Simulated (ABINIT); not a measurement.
PbI2 (P-3m1), treated twice.

It takes space group P-3m1 (No. 164, trigonal). The conventional cell has a = 4.555 Å, b = 4.555 Å, c = 6.977 Å, α = 90.00°, β = 90.00°, γ = 120.00°. Nearest to Pb lie 6 I at 3.21 Å. I has 3 Pb at 3.21 Å nearest. Farther neighbours and most contacts between anions are not listed.

```cif
data_structure
_symmetry_space_group_name_H-M 'P 1'
_symmetry_Int_Tables_number 1
_cell_length_a 4.5550
_cell_length_b 4.5550
_cell_length_c 6.9770
_cell_angle_alpha 90.000
_cell_angle_beta 90.000
_cell_angle_gamma 120.000
_cell_volume 125.36
loop_
_atom_site_label
_atom_site_type_symbol
_atom_site_fract_x
_atom_site_fract_y
_atom_site_fract_z
_atom_site_occupancy
Pb1 Pb 0.00000 0.00000 0.00000 1
I2 I 0.33333 0.66667 0.26500 1
I3 I 0.66667 0.33333 0.73500 1
```

The cell and positions come from the Crystallography Open Database and are kept as given unless a step says otherwise. Spin-orbit coupling is left out unless a run names it.

The first (ABINIT, G0W0 on PBE, norm-conserving files, 3×3×2 mesh, 136 bands, screening to 95.2 eV, Godby-Needs plasmon pole) moved the gap on the mesh from 2.23 eV to 2.99 eV.

What gap does the second give (ABINIT, G0W0 on PBE, norm-conserving files, 3×3×2 mesh, 364 bands, screening to 176.9 eV, Godby-Needs plasmon pole)?

3.12 eV, that is +0.13 eV from the first. More bands and a higher cutoff deepen the correlation part, unequally for the two edges.

In the G0W0 run levels were corrected at 2 k points alone, so a gap called «on the mesh» is the least over those, and an edge elsewhere would be missed.

The 3×3×2 mesh is coarse for this cell, which bears on the long-range parts of exchange and screening.

Measured cost of this study's runs, whether or not they are used above (ABINIT, PBE, PbI2, 3 atoms, cutoff 34 Ha), all on 8 MPI ranks of AMD EPYC 7R43 (Zen 3), shared host:

| run | k-mesh | bands | screening cutoff | frequencies | wall time |
| --- | --- | --- | --- | --- | --- |
| SCF | 6×6×4 | – | – | – | 92 s |
| states at fixed density | 3×3×2 | 925 | – | – | 22 min |
| screening | 3×3×2 | 136 | 3.5 Ha | plasmon pole | 28 s |
| G0W0 self-energy | 3×3×2 | 136 | 3.5 Ha | plasmon pole | 9.4 s |
| screening | 3×3×2 | 364 | 6.5 Ha | plasmon pole | 2.8 min |
| G0W0 self-energy | 3×3×2 | 364 | 6.5 Ha | plasmon pole | 73 s |

Each time is that of one step. Some steps read the files of earlier runs, which need not all be listed here.

[Paths, hosts, dates, memory and timing lines, banners, echoed tables and standing remarks are left out of the program output.]

[Logs are printed without paths, hosts, clocks, repeated set-up lines and the standing remarks that a program may print on its own settings, such as how far it seeks lower states.]

[Runs of the session that timed out or met a known fault of the program may be left out.]

[Hosts, paths, dates, database ids (printed as entryN), source tags and the programs' standing remarks are cut or masked in the printed files.]

[G0W0 gaps are taken among the corrected bands and points alone; a level outside them can change the order at an edge.]

[Where the unnamed code stands beside ABINIT at settings called matched, ABINIT's density can come from a denser mesh and the files from another edition; pairs whose starting gaps differed by over 0.03 eV were left out, so agreement reads better than it is.]
